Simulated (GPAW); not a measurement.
# CaF2 (Fluorite): what the settings do to the optical spectrum

How far do the settings move the optical read-outs of CaF2 (Fluorite)?

Program: GPAW 26.7.0. Level of theory: DFT, PBE, plane-wave PAW (GPAW data sets), scalar-relativistic, RPA, optical limit. Results are calculated unless marked as measured.

## 1. The structure

It takes space group Fm-3m (No. 225, cubic). Conventional cell: a = 5.462 Å, b = 5.462 Å, c = 5.462 Å, α = 90.00°, β = 90.00°, γ = 90.00°. Nearest to Ca lie 8 F at 2.37 Å. Nearest to F lie 4 Ca at 2.37 Å. Farther neighbours and most contacts between anions are not listed.

As a file:

```cif
data_structure
_symmetry_space_group_name_H-M 'P 1'
_symmetry_Int_Tables_number 1
_cell_length_a 3.8622
_cell_length_b 3.8622
_cell_length_c 3.8622
_cell_angle_alpha 60.000
_cell_angle_beta 60.000
_cell_angle_gamma 60.000
_cell_volume 40.74
loop_
_atom_site_label
_atom_site_type_symbol
_atom_site_fract_x
_atom_site_fract_y
_atom_site_fract_z
_atom_site_occupancy
Ca1 Ca 0.00000 0.00000 0.00000 1
F2 F 0.75000 0.75000 0.75000 1
F3 F 0.25000 0.25000 0.25000 1
```

## 2. Bands for the response

At the fixed density, many empty bands are solved on the mesh of the response, since the spectrum sums over them.

This step: DFT, PBE, plane-wave PAW (GPAW data sets), scalar-relativistic, bands at fixed density (GPAW 26.7.0).

The input, nscf.py:

```python
from ase.dft.bandgap import bandgap
from gpaw import GPAW, FermiDirac

calc = GPAW('gs.gpw').fixed_density(kpts={'size': (10, 10, 10), 'gamma': True}, nbands=43, convergence={'bands': 37},
                                    occupations=FermiDirac(0.001), txt='nscf.txt')
print('gap (eV)', bandgap(calc, output=None)[0])
print('direct gap (eV)', bandgap(calc, direct=True, output=None)[0])
print('top band over the Fermi level (eV)', min(calc.get_eigenvalues(kpt=k)[36] for k in range(len(calc.get_ibz_k_points()))) - calc.get_fermi_level())
calc.write('full.gpw', mode='all')
```

Command:

```console
> OMP_NUM_THREADS=1 python nscf.py
```

Numbers of over 12 decimals in the logs are rounded to 6 here.

What it wrote:

```text
Diagonalizing LCAO Hamiltonian
Converting LCAO to pw mode
convergence criteria:
- Maximum integral of absolute [eigenst]ate change: 4e-08 eV^2 / valence electron
maximum number of iterations: 150

SCF iterations
|iter     |      energy | eigst |  dens |
|iter:   1||             | +3.56 |       |
|iter:   2||             | +2.06 |       |
|iter:   3||             | +1.10 |       |
[...]
|iter:  10||             | -5.79 |       |
|iter:  11||             | -6.77 |       |
|iter:  12||             | -7.50c|       |
SCF steps: 12
  __  _  _
 | _ |_)|_||  |
 |__||  | ||/\| - 26.7.0

Versions:
  Python: 3.12.14
  ASE:    3.29.0
  Numpy:  2.5.5
  Scipy:  1.18.1
  Libxc:  7.0.0

Input parameters:
  mode=PW(ecut=550.0),
  convergence={'bands': 37},
  gpts=array([21, 21, 21]),
  kpts=MonkhorstPack(size=(10, 10, 10), gamma=True),
  maxiter=150,
  nbands=43,
  occupations=Occupations(name='fermi-dirac', width=0.001, fixmagmom=False),
  parallel={},
  xc=XC(name='PBE')

--- standard output ---
gap (eV) 7.277998
direct gap (eV) 7.538480
top band over the Fermi level (eV) 34.360297
```

Wall time 62 s (1 thread of Arm Neoverse V1, shared host); peak memory 0.19 GiB.

Read-outs, printed or worked out from the files:

```
gap on the k-mesh      : 7.278 eV
direct gap on the mesh : 7.538 eV
```

## 3. Dielectric function, RPA

Transitions between filled and empty bands, summed over the zone, give the optical response, so mesh, band count and broadening shape it.

The induced potential is part of this response.

This step: DFT, PBE, plane-wave PAW (GPAW data sets), scalar-relativistic, RPA, optical limit (GPAW 26.7.0).

The input, df.py:

```python
from gpaw.response.df import DielectricFunction

df = DielectricFunction('full.gpw', frequencies={'type': 'nonlinear', 'domega0': 0.03, 'omega2': 8},
                        ecut=70,
                        eta=0.12,
                        nbands=37,
                        txt='df.txt')
for direction in ['x']:
    df.get_dielectric_function(xc='RPA', direction=direction, filename=f'df_{direction}.csv')
```

Command:

```console
> OMP_NUM_THREADS=1 python df.py
```

What it wrote:

```text
Using integrator: PointIntegrator
NonLinearFrequencyDescriptor(from 0.000 to 77.231 eV, 516 points)
Nonperiodic BCs:  [False False False]
Using integrator: PointIntegrator
NonLinearFrequencyDescriptor(from 0.000 to 77.231 eV, 516 points)
Nonperiodic BCs:  [False False False]

Calculating chi0 body with:
    Ground state adapter containing:
    Number of spins: 1
    Number of kpoints: 1000
    Number of irreducible kpoints: 47
    Number of completely occupied states: 12
    Number of partially occupied states: 12

    Linear response parametrization:
    q_c: [0.0, 0.0, 0.0]
[...]
Calculating chi0 optical extensions with:
    Ground state adapter containing:
    Number of spins: 1
    Number of kpoints: 1000
    Number of irreducible kpoints: 47
    Number of completely occupied states: 12
    Number of partially occupied states: 12

    Linear response parametrization:
    Number of frequency points: 516
    Planewave cutoff: 70.0
    Number of bands: 37
    Number of planewaves: 59
    Broadening (eta): 0.12
Integrating chi0 head and wings.

Symmetries of q_c:
    Direct symmetries (Uq -> q): 48
    Indirect symmetries (TUq -> q): 0
In total 48 allowed symmetries.

47 groups of equivalent kpoints. 95.3% reduction.

Integral kind: spectral function wings
```

Wall time 11 s (1 thread); peak memory 0.28 GiB.

Read-outs, printed or worked out from the files:

```
electronic dielectric constant ε∞, mean over x, y and z (by symmetry where fewer were run) : 2.160
main peak of Im epsilon, first axis                                                        : 10.73 eV
```

Values under the direct gap are tails of Lorentzian lines. Im ε, E ∥ x against photon energy; read off at these points:

```csv
photon energy (eV),"Im ε, E ∥ x"
0.00,0
0.50,8.5e-4
1.00,0.00171
1.50,0.00263
2.00,0.00362
2.50,0.00471
3.00,0.00596
3.50,0.00742
4.00,0.00917
4.50,0.0113
5.00,0.0141
5.50,0.0179
6.00,0.0233
6.50,0.0317
7.00,0.0482
7.50,0.127
8.00,0.349
8.50,0.666
9.00,0.742
9.50,1.71
10.00,3.69
10.50,4.18
10.74,4.22
11.00,3.25
11.50,2.48
12.00,2.06
12.50,1.42
13.00,0.718
13.50,0.344
```

The Im ε, E ∥ x has its highest peak at 10.7 eV. 

## 4. ALDA kernel with scissors of 2 eV

The adiabatic LDA kernel adds short-range exchange and correlation to the response; in crystals it binds no excitons.

This step: DFT, PBE, plane-wave PAW (GPAW data sets), scalar-relativistic, linear-response TDDFT with the ALDA kernel, optical limit (GPAW 26.7.0).

Changes to df.py since step 3:

```diff
@@ -6,4 +6,5 @@
                         nbands=37,
+                        eshift=2,
                         txt='df.txt')
 for direction in ['x']:
-    df.get_dielectric_function(xc='RPA', direction=direction, filename=f'df_{direction}.csv')
+    df.get_dielectric_function(xc='ALDA', direction=direction, filename=f'df_{direction}.csv')
```

Command:

```console
> OMP_NUM_THREADS=1 python df.py
```

What it wrote:

```text
Using integrator: PointIntegrator
NonLinearFrequencyDescriptor(from 0.000 to 77.231 eV, 516 points)
Nonperiodic BCs:  [False False False]
Using integrator: PointIntegrator
NonLinearFrequencyDescriptor(from 0.000 to 77.231 eV, 516 points)
Nonperiodic BCs:  [False False False]

Calculating chi0 body with:
    Ground state adapter containing:
    Number of spins: 1
    Number of kpoints: 1000
    Number of irreducible kpoints: 47
    Number of completely occupied states: 12
    Number of partially occupied states: 12

    Linear response parametrization:
    q_c: [0.0, 0.0, 0.0]
[...]
Calculating chi0 optical extensions with:
    Ground state adapter containing:
    Number of spins: 1
    Number of kpoints: 1000
    Number of irreducible kpoints: 47
    Number of completely occupied states: 12
    Number of partially occupied states: 12

    Linear response parametrization:
    Number of frequency points: 516
    Planewave cutoff: 70.0
    Number of bands: 37
    Number of planewaves: 59
    Broadening (eta): 0.12
Integrating chi0 head and wings.

Symmetries of q_c:
    Direct symmetries (Uq -> q): 48
    Indirect symmetries (TUq -> q): 0
In total 48 allowed symmetries.

47 groups of equivalent kpoints. 95.3% reduction.

Integral kind: spectral function wings
```

Run time: 12 s. Hardware: 1 thread; peak memory 0.55 GiB.

Read-outs, printed or worked out from the files:

- electronic dielectric constant ε∞, mean over x, y and z (by symmetry where fewer were run): 2.087
- main peak of Im epsilon, first axis: 12.44 eV

The runs together. The Im ε by photon energy; read off at these points:

```csv
photon energy (eV),base run,ALDA kernel with scissors of 2 eV
0.00,0,0
0.50,8.5e-4,5.6e-4
1.00,0.00171,0.00113
1.50,0.00263,0.00173
2.00,0.00362,0.00235
2.50,0.00471,0.00302
3.00,0.00596,0.00375
3.50,0.00742,0.00457
4.00,0.00917,0.00549
4.50,0.0113,0.00655
5.00,0.0141,0.00779
5.50,0.0179,0.00928
6.00,0.0233,0.0111
6.50,0.0317,0.0134
7.00,0.0482,0.0164
7.50,0.127,0.0206
8.00,0.349,0.0265
8.50,0.666,0.0359
9.00,0.742,0.0546
9.50,1.71,0.143
10.00,3.69,0.399
10.50,4.18,0.762
10.74,4.22,0.673
11.00,3.25,0.878
11.50,2.48,1.95
12.00,2.06,4.17
12.42,1.65,4.73
12.50,1.42,4.68
13.00,0.718,3.33
13.50,0.344,2.59
```

ε∞ goes from 2.16 to 2.09 and the main peak goes from 10.7 to 12.4 eV, at about the same cost with the bands' step included (this step alone took 12 s, against 11 s). Kernel and scissors change together here, so their effects are mixed.

## 5. Outcome

```yaml
electronic_dielectric_constant_eps_infinity_mean_over_x_y_and_z_by_symmetry_where_fewer_were_run_rpa: 2.16
main_peak_of_im_epsilon_first_axis: 10.7 eV
```

What this shows: ε∞ moves in “ALDA kernel with scissors of 2 eV” (-3 %). On the mesh the gap is 7.28 eV and the least direct gap 7.54 eV, so on this mesh the band edges lie at different points. In the base spectrum excitons and phonon-assisted transitions are missing; PBE gaps are as a rule too small, which pulls the onset down and ε∞ up. The sum runs over mesh points, so small or evenly spaced maxima can still be ripples of the mesh. In this version of GPAW the matrix elements of the optical limit are incomplete, which can lower ε − 1 by up to a tenth where first-row anions or d states rule, and shift it by more in d metals.

[Machine, clock and banner lines and Python warnings are left out of the logs.]

[Logs are printed without paths, hosts, clocks, repeated set-up lines and the standing remarks that a program may print on its own settings, such as how far it seeks lower states.]

[Hosts, paths, dates, database ids (printed as entryN), source tags and the programs' standing remarks are cut or masked in the printed files.]
